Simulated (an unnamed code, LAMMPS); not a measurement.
## Glassy 44SiO2-26Al2O3-15K2O-15CaO (mol %) (91 atoms): a reference run and its variants

Density of this cell: 2.74 g/cm³. The cell holds 91 atoms: 12 Si, 14 Al, 8 K, 4 Ca and 53 O. Cell: a = 10.728 Å, b = 10.728 Å, c = 10.728 Å, α = 90.0°, β = 90.0°, γ = 90.0°. 91 atoms (12 Si, 14 Al, 8 K, 4 Ca, 53 O) placed at random at 2.68 g/cm³, melted at 4000 K for 10 ps at fixed volume with the Morse and Coulomb pair potential with partial charges (Pedone, Malavasi, Menziani, Cormack and Segre, J. Phys. Chem. B 110, 11780 (2006)). Quenched from 4000 K to 300 K at 25 K/ps and fixed volume, held 10 ps at zero pressure, then minimised at fixed cell.

Geometry: as built.

Reference run: Kohn-Sham DFT, PBE, PAW (set soft_2), plane waves (unnamed code), cutoff 420 eV, Γ point, fermi-dirac smearing of 0.025 eV.

- r.m.s. force component: 0.786 eV/Å
- pressure: 7.288 GPa
- gap (highest filled to lowest empty level): 3.278 eV
- SCF cycles: 9
- time: 65 s on 4 threads of Arm Neoverse N1, shared host

Q: Estimate how much each variant changes the results, and its time and memory.
- support functions low
- norm-conserving potentials (1240 eV)
- cutoff 300 eV
- functional r2SCAN (500 eV)
- scf.initial_density.chi_scale = 0.1

Differences are against the plane-wave reference (Kohn-Sham DFT, PBE, PAW (set soft_2), plane waves), whose r.m.s. force component is 0.786 eV/Å. Energies are set beside the reference only for runs with its functional, potentials and electron count. The program adds a Pulay correction for the finite basis to its stress, so pressure follows the cutoff otherwise than in a code without one. Times are for 4 threads of Arm Neoverse N1, shared host. The reference's time includes grids, which some other runs skip.

```tsv
run	Δ force, r.m.s. (meV/Å)	share of r.m.s. force (%)	Δ energy (meV/atom)	Δ pressure (GPa)	Δ gap (eV)	cycles	time	host memory (GiB)
reference	-	-	-	-	-	9	65 s	1.5
support functions low	0.802	0.102	-4.39	0.0078	0	12	4.2 min	2.8
norm-conserving potentials (1240 eV)	13.3	1.69	-	-0.0445	0.0029	13	3 min	5.5
cutoff 300 eV	28.8	3.66	271	0.113	-0.0248	10	72 s	1.1
functional r2SCAN (500 eV)	124	15.8	-	-4.18	0.511	9	2 min	3.2
scf.initial_density.chi_scale = 0.1	0.015	0.002	0	0	0	14	47 s	1.5
```

Among the changes of functional, dispersion, potentials or spin set against this reference, functional r2SCAN (500 eV) moves the forces most, by 124 meV/Å r.m.s. (16 %). Among numerical settings the force difference runs from 0.015 meV/Å (scf.initial_density.chi_scale = 0.1) to 29 meV/Å (cutoff 300 eV). At 91 atoms the run with support functions low takes roughly 3.9 times the time of plane waves (whose run also made extra analyses, so the like-for-like ratio is larger), in 12 SCF cycles against 9. Differences between support functions and plane waves include what basis error the plane-wave run still has. 

[Logs are printed without paths, hosts, clocks, repeated set-up lines and the standing remarks that a program may print on its own settings, such as how far it seeks lower states.]

[Hosts, paths, dates, database ids (printed as entryN), source tags and the programs' standing remarks are cut or masked in the printed files.]
